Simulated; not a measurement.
**Optical spectrum of Al2O3 (Corundum), level by level**

How far do the settings move the optical read-outs of Al2O3 (Corundum)?

Main program and level: unnamed code; DFT, PBE, plane-wave PAW, default files, scalar-relativistic, independent-particle optical response without local fields.

**What experiment says.**

“Measurement of optical constants of TiN and TiN/Ti/TiN multilayer films for microwave kinetic inductance photon-number-resolving detectors” (2018, arxiv:1802.06737) reports for Al2O3, corundum, by spectrophotometer reflectance and transmittance with transfer-matrix analysis (500 um thick double-side polished bare wafer, 300 K): refractive index (n, approximately wavelength independent over 400-2000 nm, normal …) 1.75 [single wavelength-independent value for 400-2000 nm, dispersion neglected; derived from R …].

## (1) Set-up

It takes space group R-3c (No. 167, trigonal). Conventional cell: a = 4.760 Å, b = 4.760 Å, c = 12.996 Å, α = 90.00°, β = 90.00°, γ = 120.00°. Al has 6 O at 1.85 to 1.97 Å nearest. Nearest to O lie 4 Al at 1.85 to 1.97 Å. Farther neighbours and most contacts between anions are not listed.

## (2) Spectrum

With the density converged, the vertical transitions are summed over the zone.

Contents of input.yaml:

```yaml
crystal:
  lattice:
    - [2.38025, 1.3742379782, 4.3318666667]
    - [-2.38025, 1.3742379782, 4.3318666667]
    - [0.0, -2.7484759565, 4.3318666667]
  atoms:
    - { symbol: Al, position: [0.85216, 0.85216, 0.85216] }
    - { symbol: Al, position: [0.64784, 0.64784, 0.64784] }
    - { symbol: Al, position: [0.14784, 0.14784, 0.14784] }
    - { symbol: Al, position: [0.35216, 0.35216, 0.35216] }
    - { symbol: O, position: [0.05668, 0.75, 0.44332] }
    - { symbol: O, position: [0.75, 0.44332, 0.05668] }
    - { symbol: O, position: [0.44332, 0.05668, 0.75] }
    - { symbol: O, position: [0.94332, 0.25, 0.55668] }
    - { symbol: O, position: [0.25, 0.55668, 0.94332] }
    - { symbol: O, position: [0.55668, 0.94332, 0.25] }
kpoints:
  mp_grid: { grid: [6, 6, 6] }
scf:
  occupations: { method: fixed }
hamiltonian:
  xc: pbe
  pseudopotentials: { kind: paw }
output:
  optics:
    e_range: [0, 12]
    de: 0.05
    sigma: 0.1
    nscf_kmesh: { grid: [6, 6, 6] }
    bands: { spectra_wanted_up_to: 12 }
```

On the command line:

```
dft run input.yaml --threads 8 --pin off --max-ram 16384MiB --backend cpu --events-out ev --progress --plain --runs-dir out
```

Numbers of over 12 decimals in the logs are rounded to 6 here.

Log:

```text
[...]
Crystal: 10 atoms, lattice volume = 85.018 Å³
Basis set: ecut = 420 eV, 1653 PW (Γ)
Bands: 34, of which v1, the nominal top of the filled ones, is band 24 counted from 1 (23 counted from 0)
[...]
Space group: R-3c (ITA 167), of the structure as read, at distance tolerance 4.4e-5 Å
k-points: 32 of 216
[...]
preconditioner: auto → Resta (q_TF=auto, 2.480 Å⁻¹)  ε∞=3.5  [insulator: Δε(μ)=6.209 eV  Ē_g=17.619 eV  n_scr=20 (ndim 8)  ℏωp=27.9 eV  f_vac=0.000  ε∞_Penn≈3.5]
[...]
SCF 1 converged in 8 iterations: F = -5569.550902 eV  dr2 = 5.79e-13
[...]
SCF converged after 8 iterations
Free energy (F): -5569.550902 eV
[...]
Fermi energy:    7.750942 eV
[...]
(head of the table of spectra)
# eps_inf(xx yy zz) = 3.325226 3.325226 3.283767
# eps_inf_bands = all
# eps_inf_summed_bands(xx yy zz) = 3.156877 3.156877 3.108937
# eps_inf_completed(xx yy zz) = 3.325226 3.325226 3.283767
# k_sum = mesh_cells
# eps2_relative_error = 0.0013
# eps_inf_relative_error = 0.0058
# f_sum_n_eff(xx yy zz) = 26.132360 26.132360 25.760412 of n_electrons = 48.000000
# f_sum_n_eff_momentum_only(xx yy zz) = 27.517254 27.517254 27.285197
# n_bands = 50
# n_bands_set_by = photon_energy
# valid_up_to_ev = 20.015411
# evaluated_top_ev = 42.050000
# all_electron_strengths = true
# band_completion = completed
# lanczos_steps = 7
# wanted_up_to_ev = 12.000000
# change_inside_cells = 0.0003 (estimated)
```

It took 9.3 s on 8 threads of Arm Neoverse V2, shared host; peak memory 1.2 GiB; 69 s of CPU time.

Numbers from this step:

- electronic dielectric constant ε∞, mean over x, y and z (by symmetry where fewer were run): 3.311
- absorption onset, first axis (α over 10⁴ cm⁻¹, or the direct gap if that lies higher): 6.238 eV
- main peak of Im epsilon, first axis: 11.24 eV
- least direct gap on the mesh: 6.217 eV
- bands summed: 50
- spectra valid up to: 20.02 eV
- program's estimate of the k-sum error in Im epsilon: 0.13 %
- electrons in the f-sum: 26.13

Im ε against photon energy; read off at these points:

```csv
photon energy (eV),E ∥ x or y,E ∥ z
6.000,1.1e-5,1.1e-4
6.250,0.0792,0.127
6.500,0.380,0.391
6.750,0.500,0.519
7.000,0.594,0.618
7.250,0.676,0.703
7.500,0.749,0.772
7.750,0.845,0.842
8.000,0.931,0.907
8.250,1.01,0.977
8.500,1.09,1.05
8.750,1.18,1.13
9.000,1.29,1.22
9.250,1.44,1.34
9.500,1.69,1.53
9.750,2.74,1.93
10.000,2.89,3.12
10.250,2.84,3.84
10.500,4.09,3.95
10.750,4.74,4.52
11.000,5.25,4.84
11.200,6.17,5.19
11.250,6.20,5.13
11.500,5.95,4.89
11.750,4.93,4.35
12.000,5.00,3.87
```

The Im ε (E ∥ x or y) has its highest peak at 11.2 eV. 

## (3) Functional r2SCAN

Against step 2, at the same geometry, the functional and the cutoff change.

One rung up from the GGA: a meta-GGA.

This step: DFT, r2SCAN, plane-wave PAW, default files, scalar-relativistic, independent-particle optical response without local fields.

Changes to input.yaml since step 2:

```diff
@@ -21,3 +21,3 @@
 hamiltonian:
-  xc: pbe
+  xc: r2scan
   pseudopotentials: { kind: paw }
```

Total energies of two functionals don't compare. The cutoff isn't typed and follows the default for these files.

Log:

```text
[...]
Crystal: 10 atoms, lattice volume = 85.018 Å³
Basis set: ecut = 500 eV, 2169 PW (Γ), exchange–correlation on 160×160×160 points (64 copies of the dense FFT grid, shifted against one another)
Bands: 34, of which v1, the nominal top of the filled ones, is band 24 counted from 1 (23 counted from 0)
[...]
k-points: 32 of 216
[...]
SCF 1 converged in 10 iterations: F = -5590.625920 eV  dr2 = 4.60e-13
[...]
SCF converged after 10 iterations
Free energy (F): -5590.625920 eV
[...]
Fermi energy:    7.349015 eV
[...]
(head of the table of spectra)
# eps_inf(xx yy zz) = 3.057900 3.057900 3.019816
# eps_inf_bands = all
# eps_inf_summed_bands(xx yy zz) = 2.893754 2.893754 2.849849
# eps_inf_completed(xx yy zz) = 3.057900 3.057900 3.019816
# k_sum = mesh_cells
# eps2_relative_error = 0.0014
# eps_inf_relative_error = 0.0069
# f_sum_n_eff(xx yy zz) = 27.178837 27.178837 26.799588 of n_electrons = 48.000000
# f_sum_n_eff_momentum_only(xx yy zz) = 26.183834 26.183834 25.966350
# n_bands = 50
# n_bands_set_by = photon_energy
# valid_up_to_ev = 21.321165
# evaluated_top_ev = 44.400000
# all_electron_strengths = true
# band_completion = completed
# lanczos_steps = 7
# wanted_up_to_ev = 12.000000
# change_inside_cells = 0.0003 (estimated)
```

Run time: 17 s. Hardware: 8 threads; peak memory 1.5 GiB.

Numbers from this step:

| Quantity | Value |
| --- | --- |
| electronic dielectric constant ε∞, mean over x, y and z (by symmetry where fewer were run) | 3.045 |
| absorption onset, first axis (α over 10⁴ cm⁻¹, or the direct gap if that lies higher) | 7.149 eV |
| least direct gap on the mesh | 7.114 eV |
| spectra valid up to | 21.32 eV |
| program's estimate of the k-sum error in Im epsilon | 0.14 % |
| electrons in the f-sum | 27.18 |

The Im ε, E ∥ x or y has structure finer than the step of the table below, so its rows give means over 0.5 eV, whole bins alone (the curve runs from 0 to 12 eV). Peaks (eV: height): base run 11.25: 6.20.

The runs together, line E ∥ x or y. The Im ε, E ∥ x or y by photon energy; means over each step:

| photon energy (eV) | base run | functional r2SCAN |
| --- | --- | --- |
| 5.5 | 0 | 0 |
| 6.0 | 0.00790 | 0 |
| 6.5 | 0.348 | 0 |
| 7.0 | 0.593 | 0.0293 |
| 7.5 | 0.755 | 0.364 |
| 8.0 | 0.930 | 0.551 |
| 8.5 | 1.09 | 0.696 |
| 9.0 | 1.30 | 0.852 |
| 9.5 | 1.85 | 1.00 |
| 10.0 | 2.87 | 1.19 |
| 10.5 | 3.92 | 1.69 |
| 11.0 | 5.40 | 2.61 |
| 11.5 | 5.77 | 3.57 |

ε∞ goes from 3.31 to 3.05, the least direct gap goes from 6.22 to 7.11 eV and the onset goes from 6.24 to 7.15 eV, at 1.8 times the base run's time.

## (4) Functional LDA

The cell stays as it is, so only the potential changes with the functional.

This step: DFT, LDA, plane-wave PAW, default files, scalar-relativistic, independent-particle optical response without local fields.

Changes to input.yaml since step 3:

```diff
@@ -21,3 +21,3 @@
 hamiltonian:
-  xc: r2scan
+  xc: lda
   pseudopotentials: { kind: paw }
```

Log:

```text
[...]
Crystal: 10 atoms, lattice volume = 85.018 Å³
Basis set: ecut = 420 eV, 1653 PW (Γ)
Bands: 34, of which v1, the nominal top of the filled ones, is band 24 counted from 1 (23 counted from 0)
[...]
k-points: 32 of 216
[...]
SCF 1 converged in 8 iterations: F = -5399.825076 eV  dr2 = 2.74e-12
[...]
SCF converged after 8 iterations
Free energy (F): -5399.825076 eV
[...]
Fermi energy:    7.394921 eV
[...]
(head of the table of spectra)
# eps_inf(xx yy zz) = 3.394771 3.394771 3.350858
# eps_inf_bands = all
# eps_inf_summed_bands(xx yy zz) = 3.225395 3.225395 3.174774
# eps_inf_completed(xx yy zz) = 3.394771 3.394771 3.350858
# k_sum = mesh_cells
# eps2_relative_error = 0.0014
# eps_inf_relative_error = 0.0047
# f_sum_n_eff(xx yy zz) = 26.147007 26.147007 25.782077 of n_electrons = 48.000000
# f_sum_n_eff_momentum_only(xx yy zz) = 27.726453 27.726453 27.501006
# n_bands = 50
# n_bands_set_by = photon_energy
# valid_up_to_ev = 19.694239
# evaluated_top_ev = 41.500000
# all_electron_strengths = true
# band_completion = completed
# lanczos_steps = 8
# wanted_up_to_ev = 12.000000
# change_inside_cells = 0.0003 (estimated)
```

Wall time 9.6 s (8 threads); peak memory 1.1 GiB.

This step gave:

```
electronic dielectric constant ε∞, mean over x, y and z (by symmetry where fewer were run) : 3.380
absorption onset, first axis (α over 10⁴ cm⁻¹, or the direct gap if that lies higher)      : 6.176 eV
main peak of Im epsilon, first axis                                                        : 11.10 eV
least direct gap on the mesh                                                               : 6.160 eV
spectra valid up to                                                                        : 19.69 eV
electrons in the f-sum                                                                     : 26.15
```

The Im ε, E ∥ x or y has structure finer than the step of the table below, so its rows give means over 0.5 eV, whole bins alone (the curve runs from 0 to 12 eV). Peaks (eV: height): base run 11.25: 6.20; functional LDA 11.10: 6.45.

The runs together, line E ∥ x or y. The Im ε, E ∥ x or y by photon energy; means over each step:

| photon energy (eV) | base run | functional LDA |
| --- | --- | --- |
| 5.5 | 0 | 0 |
| 6.0 | 0.00790 | 0.0236 |
| 6.5 | 0.348 | 0.407 |
| 7.0 | 0.593 | 0.632 |
| 7.5 | 0.755 | 0.799 |
| 8.0 | 0.930 | 0.980 |
| 8.5 | 1.09 | 1.16 |
| 9.0 | 1.30 | 1.41 |
| 9.5 | 1.85 | 2.40 |
| 10.0 | 2.87 | 3.08 |
| 10.5 | 3.92 | 4.73 |
| 11.0 | 5.40 | 6.12 |
| 11.5 | 5.77 | 5.46 |

ε∞ goes from 3.31 to 3.38, the least direct gap goes from 6.22 to 6.16 eV and the onset goes from 6.24 to 6.18 eV, at about the same cost.

## (5) Functional PBEsol

Another local or semilocal functional on the same cell shows how much of the result is the choice of functional.

This step: DFT, PBEsol, plane-wave PAW, default files, scalar-relativistic, independent-particle optical response without local fields.

Changes to input.yaml since step 4:

```diff
@@ -21,3 +21,3 @@
 hamiltonian:
-  xc: lda
+  xc: pbesol
   pseudopotentials: { kind: paw }
```

Log:

```text
[...]
Crystal: 10 atoms, lattice volume = 85.018 Å³
Basis set: ecut = 420 eV, 1653 PW (Γ)
Bands: 34, of which v1, the nominal top of the filled ones, is band 24 counted from 1 (23 counted from 0)
[...]
k-points: 32 of 216
[...]
SCF 1 converged in 8 iterations: F = -5478.843909 eV  dr2 = 6.56e-12
[...]
SCF converged after 8 iterations
Free energy (F): -5478.843909 eV
[...]
Fermi energy:    7.639294 eV
[...]
(head of the table of spectra)
# eps_inf(xx yy zz) = 3.385739 3.385739 3.343267
# eps_inf_bands = all
# eps_inf_summed_bands(xx yy zz) = 3.217770 3.217770 3.168720
# eps_inf_completed(xx yy zz) = 3.385739 3.385739 3.343267
# k_sum = mesh_cells
# eps2_relative_error = 0.0014
# eps_inf_relative_error = 0.0047
# f_sum_n_eff(xx yy zz) = 26.251784 26.251784 25.887446 of n_electrons = 48.000000
# f_sum_n_eff_momentum_only(xx yy zz) = 27.723458 27.723458 27.499091
# n_bands = 50
# n_bands_set_by = photon_energy
# valid_up_to_ev = 19.852374
# evaluated_top_ev = 41.800000
# all_electron_strengths = true
# band_completion = completed
# lanczos_steps = 8
# wanted_up_to_ev = 12.000000
# change_inside_cells = 0.0003 (estimated)
```

The job ended after 9.6 s (8 threads; peak memory 1.1 GiB; 71 s of CPU time).

This step gave:

* electronic dielectric constant ε∞, mean over x, y and z (by symmetry where fewer were run): 3.372
* absorption onset, first axis (α over 10⁴ cm⁻¹, or the direct gap if that lies higher): 6.132 eV
* main peak of Im epsilon, first axis: 11.14 eV
* least direct gap on the mesh: 6.113 eV
* spectra valid up to: 19.85 eV
* electrons in the f-sum: 26.25

The Im ε, E ∥ x or y has structure finer than the step of the table below, so its rows give means over 0.5 eV, whole bins alone (the curve runs from 0 to 12 eV). Peaks (eV: height): base run 11.25: 6.20; functional PBEsol 11.15: 6.37.

The runs together, line E ∥ x or y. The Im ε, E ∥ x or y by photon energy; means over each step:

| photon energy (eV) | base run | functional PBEsol |
| --- | --- | --- |
| 5.5 | 0 | 0 |
| 6.0 | 0.00790 | 0.0418 |
| 6.5 | 0.348 | 0.435 |
| 7.0 | 0.593 | 0.644 |
| 7.5 | 0.755 | 0.809 |
| 8.0 | 0.930 | 0.984 |
| 8.5 | 1.09 | 1.16 |
| 9.0 | 1.30 | 1.40 |
| 9.5 | 1.85 | 2.30 |
| 10.0 | 2.87 | 3.03 |
| 10.5 | 3.92 | 4.55 |
| 11.0 | 5.40 | 5.90 |
| 11.5 | 5.77 | 5.51 |

ε∞ goes from 3.31 to 3.37, the least direct gap goes from 6.22 to 6.11 eV and the onset goes from 6.24 to 6.13 eV, at about the same cost.

## (6) Static response with local fields, r2SCAN

Perturbation theory gives the static response with local fields and the functional's kernel, and it needs no empty bands.

This step: DFT, r2SCAN, plane-wave PAW, default files, scalar-relativistic, static field response by perturbation theory with local fields.

Changes to input.yaml since step 5:

```diff
@@ -21,10 +21,4 @@
 hamiltonian:
-  xc: pbesol
+  xc: r2scan
   pseudopotentials: { kind: paw }
-output:
-  optics:
-    e_range: [0, 12]
-    de: 0.05
-    sigma: 0.1
-    nscf_kmesh: { grid: [6, 6, 6] }
-    bands: { spectra_wanted_up_to: 12 }
+dielectric: {}
```

Log:

```text
[...]
Crystal: 10 atoms, lattice volume = 85.018 Å³
Basis set: ecut = 500 eV, 2169 PW (Γ), exchange–correlation on 160×160×160 points (64 copies of the dense FFT grid, shifted against one another)
Bands: 34, of which v1, the nominal top of the filled ones, is band 24 counted from 1 (23 counted from 0)
[...]
k-points: 68 of 216 (irreducible under 2 space group operations, time reversal used)
[...]
SCF 1 converged in 9 iterations: F = -5590.625920 eV  dr2 = 3.58e-11
[...]
DFPT response loops at Γ: preconditioner auto → none (the input reference at scf.mixing.eps_inf says where Resta's filter doesn't serve); β = 0.50; Broyden in place of MSR1
SCF converged after 9 iterations
Free energy (F): -5590.625920 eV
[...]
Fermi energy:    7.349018 eV
[...]
ε∞ (high-frequency dielectric tensor):
[...]
```

Wall time 29 s (8 threads); peak memory 1.9 GiB.

Numbers from this step:

```
electronic dielectric constant ε∞, mean over x, y and z (by symmetry where fewer were run) : 3.059
```

ε∞ with local fields:

```
3.07 0.00 0.00
0.00 3.07 0.00
0.00 0.00 3.04
```

Diagonal elements. Born, by row:

```csv
atom,Z*xx (e),Z*yy (e),Z*zz (e)
Al1,2.98,2.98,2.95
Al2,2.98,2.98,2.95
Al3,2.98,2.98,2.95
Al4,2.98,2.98,2.95
O5,-1.938,-2.036,-1.967
O6,-1.938,-2.036,-1.967
O7,-2.085,-1.889,-1.967
O8,-1.938,-2.036,-1.967
O9,-1.938,-2.036,-1.967
O10,-2.085,-1.889,-1.967
```

The principal values of the ε∞ with local fields are 3.04, 3.07 and 3.07.

[end of part 1 of 2]

[Logs are printed without paths, hosts, clocks, repeated set-up lines and the standing remarks that a program may print on its own settings, such as how far it seeks lower states.]

[Hosts, paths, dates, database ids (printed as entryN), source tags and the programs' standing remarks are cut or masked in the printed files.]
